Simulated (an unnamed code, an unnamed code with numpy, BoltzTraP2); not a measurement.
# How the level of theory moves the band edges of InP, part 2 of 2

Wanted: gap, extrema and masses of InP under several levels of theory at one cell.

unnamed code; DFT LDA, scalar-relativistic, plane waves, PAW (the session's first sound run).

So far, gap on the ground-state mesh (eV): step 2 (run at the given cell, LDA) 0.482; step 7 (curvature at the band edges, BLYP) 0.600; step 8 (ground state, r2SCAN) 1.16; step 9 (curvature at the band edges, r2SCAN) 1.16; step 10 (ground state, PBE) 0.716.

The database entry behind the starting cell differs from later determinations by our own check (0.1 to 0.3 % short, probably kX units), so it need not match the best structure at ambient conditions.

### Step 11. Effective masses, PBE

Against step 7, at the same geometry, the functional changes.

input.yaml reads:

```yaml
crystal:
  lattice:
    - [0.0, 2.9305, 2.9305]
    - [2.9305, 0.0, 2.9305]
    - [2.9305, 2.9305, 0.0]
  atoms:
    - { symbol: In, position: [0.0, 0.0, 0.0] }
    - { symbol: P, position: [0.75, 0.75, 0.75] }
kpoints:
  mp_grid: { grid: [10, 10, 10] }
hamiltonian:
  xc: pbe
scf:
  occupations: { method: gaussian, width: 0.01 }
  n_extra_bands: 8
output:
  eigenvalues: true
  eigenstates:
    kpoints:
      - [0.0, 0.0, 0.0]
      - [0.0, 0.003731228, 0.003731228]
      - [0.003731228, 0.0, 0.003731228]
      - [0.003731228, 0.003731228, 0.0]
      - [0.002638377, 0.002638377, 0.005276754]
      - [-0.002638377, 0.002638377, 0.0]
      - [0.002638377, 0.005276754, 0.002638377]
      - [-0.002638377, 0.0, 0.002638377]
      [... 151 more points cut here ...]
checkpoint:
  read: start.run
  write: ck
  compress: false
  write_wavefunctions: false
  write_every: 100000
```

Run with:

```console
> dft run input.yaml --threads 4 --pin off --max-ram 9216MiB --backend cpu --events-out ev --progress --plain --runs-dir out
```

Elapsed: 4.5 s, on 4 threads of Intel Xeon Platinum 8259CL at 2.50GHz (Skylake/Cascade Lake), shared host; peak memory 0.41 GiB; 16 s of CPU time.

This step gave:

```
gap                             : 0.7158 eV
least direct gap at the extrema : 0.7158 eV
```

Principal masses from central differences at 0.008 and 0.03 1/Å; none where several bands meet, where no mass tensor could be fitted or where the gap at the point is too small for a parabola. Band extrema:

| band | point | k1 | k2 | k3 | valleys in the zone | degeneracy | E - E_VBM (eV) | direct gap there (eV) | m1 (m_e) | m2 (m_e) | m3 (m_e) | DOS mass of one valley (m_e) | conductivity mass (m_e) | non-parabolicity (1/eV) |
| --- | --- | --- | --- | --- | --- | --- | --- | --- | --- | --- | --- | --- | --- | --- |
| conduction | Γ | 0 | 0 | 0 | 1 | 1 | 0.7158 | 0.7158 | 0.0566 | 0.0566 | 0.0566 | 0.0566 | 0.0566 | 1.4 |
| conduction | L | 0 | 0 | -0.5 | 4 | 1 | 1.504 | 2.475 | 0.141 | 0.141 | 2.16 | 0.35 | 0.205 | - |
| valence | Γ | 0 | 0 | 0 | 1 | 3 | 0 | 0.7158 | - | - | - | - | - | - |

The gap goes from 0.48 eV at the first level to 0.72 eV.

### Step 12. Ground state, PBEsol

The same cell under PBEsol, so that only the level of theory changes.

This step: DFT PBEsol, scalar-relativistic, plane waves, PAW (unnamed code).

input.yaml, the sections that differ from step 11:

```yaml
hamiltonian:
  xc: pbesol
scf:
  occupations: { method: gaussian, width: 0.01 }
output:
  forces: true
  stress: true
  eigenvalues: true
  populations: true
# crystal, kpoints: as in step 11
# checkpoint: removed
```

The job ended after 1.6 s (4 threads; peak memory 0.43 GiB).

This step gave:

```yaml
free_energy: -6265.8661 eV
pressure: 0.6056 GPa
energy_per_atom: -3132.9331 eV
gap_on_the_ground_state_mesh: 0.6168 eV
direct_gap_on_the_ground_state_mesh: 0.6168 eV
```

Against step 10 (now PBEsol), the gap on the ground-state mesh goes from 0.716 to 0.617 eV and the pressure goes from 3.34 GPa to 0.606 GPa.

### Step 13. Curvature at the band edges, PBEsol

The geometry of step 11 again, with the functional changed.

input.yaml, the sections that differ from step 12:

```yaml
scf:
  occupations: { method: gaussian, width: 0.01 }
  n_extra_bands: 8
output:
  eigenvalues: true
  eigenstates:
    kpoints:
      - [0.0, 0.0, 0.0]
      - [0.0, 0.003731228, 0.003731228]
      - [0.003731228, 0.0, 0.003731228]
      - [0.003731228, 0.003731228, 0.0]
      - [0.002638377, 0.002638377, 0.005276754]
      - [-0.002638377, 0.002638377, 0.0]
      - [0.002638377, 0.005276754, 0.002638377]
      - [-0.002638377, 0.0, 0.002638377]
      [... 151 more points cut here ...]
checkpoint:
  read: start.run
  write: ck
  compress: false
  write_wavefunctions: false
  write_every: 100000
# crystal, kpoints, hamiltonian: as in step 12
```

Run time: 4.5 s. Hardware: 4 threads; peak memory 0.41 GiB; 16 s of CPU time.

Numbers from this step:

```
gap                             : 0.6168 eV
least direct gap at the extrema : 0.6168 eV
```

Principal masses from central differences at 0.008 and 0.03 1/Å; none where several bands meet, where no mass tensor could be fitted or where the gap at the point is too small for a parabola. Band extrema:

| band | point | k1 | k2 | k3 | valleys in the zone | degeneracy | E - E_VBM (eV) | direct gap there (eV) | m1 (m_e) | m2 (m_e) | m3 (m_e) | DOS mass of one valley (m_e) | conductivity mass (m_e) | non-parabolicity (1/eV) |
| --- | --- | --- | --- | --- | --- | --- | --- | --- | --- | --- | --- | --- | --- | --- |
| conduction | Γ | 0 | 0 | 0 | 1 | 1 | 0.6168 | 0.6168 | 0.0491 | 0.0491 | 0.0491 | 0.0491 | 0.0491 | 1.6 |
| conduction | L | 0 | 0 | -0.5 | 4 | 1 | 1.403 | 2.387 | 0.136 | 0.136 | 2.14 | 0.34 | 0.197 | - |
| valence | Γ | 0 | 0 | 0 | 1 | 3 | 0 | 0.6168 | - | - | - | - | - | - |

The gap goes from 0.48 eV at the first level to 0.62 eV.

### Step 14. The levels side by side

This step: a comparison of the levels above (unnamed code with numpy post-processing).

Conductivity masses. Electrons: from the curvature at the edge. Holes: thermal values at 300 K, over all valleys and branches. CPU times add up the ground-state, band and mass runs of each level on shared hosts; where the first level's ground state is a relaxation, they do not compare like with like.

| level | gap (eV) | VBM | CBM | electron conductivity mass (mₑ) | hole conductivity mass (mₑ) | CPU (s) |
| --- | --- | --- | --- | --- | --- | --- |
| LDA, PAW | 0.482 | Γ | Γ | 0.0389 | 0.459 | 34 |
| PBE, spin-orbit coupling, PAW | 0.688 | Γ | Γ | 0.0568 | 0.559 | 190 |
| BLYP, PAW | 0.600 | Γ | Γ | 0.048 | 0.484 | 47 |
| r2SCAN, PAW | 1.165 | Γ | Γ | 0.0815 | 0.48 | 102 |
| PBE, PAW | 0.716 | Γ | Γ | 0.0566 | 0.474 | 47 |
| PBEsol, PAW | 0.617 | Γ | Γ | 0.0491 | 0.462 | 45 |

### Step 15. Results

```
LDA, PAW                      : gap 0.48 eV, Γ to Γ, electron conductivity mass 0.0389 mₑ
PBE, spin-orbit coupling, PAW : gap 0.69 eV, Γ to Γ, electron conductivity mass 0.0568 mₑ
BLYP, PAW                     : gap 0.60 eV, Γ to Γ, electron conductivity mass 0.048 mₑ
r2SCAN, PAW                   : gap 1.17 eV, Γ to Γ, electron conductivity mass 0.0815 mₑ
PBE, PAW                      : gap 0.72 eV, Γ to Γ, electron conductivity mass 0.0566 mₑ
PBEsol, PAW                   : gap 0.62 eV, Γ to Γ, electron conductivity mass 0.0491 mₑ
```

What this shows: The electron mass follows the gap, from 0.039 to 0.082 mₑ, so it needs a level that gets the gap right. At the common cell the levels leave pressures from -1.2 to 6.8 GPa; each relaxed on its own would give another gap. Spin–orbit coupling changes the gap by -0.03 eV. The widest gap comes from a level without spin–orbit coupling, which acts on the edges that have heavy-atom p or d character. Every level here is semilocal, and such functionals tend to give gaps that are too small, so their spread is no measure of the error. All levels share one cell, so the differences come from the level of theory, with the cutoffs and files that go with it.

[Launcher and loader lines and one remark on files are left out of these logs.]

[Logs are printed without paths, hosts, clocks, repeated set-up lines and the standing remarks that a program may print on its own settings, such as how far it seeks lower states.]

[Hosts, paths, dates, database ids (printed as entryN), source tags and the programs' standing remarks are cut or masked in the printed files.]
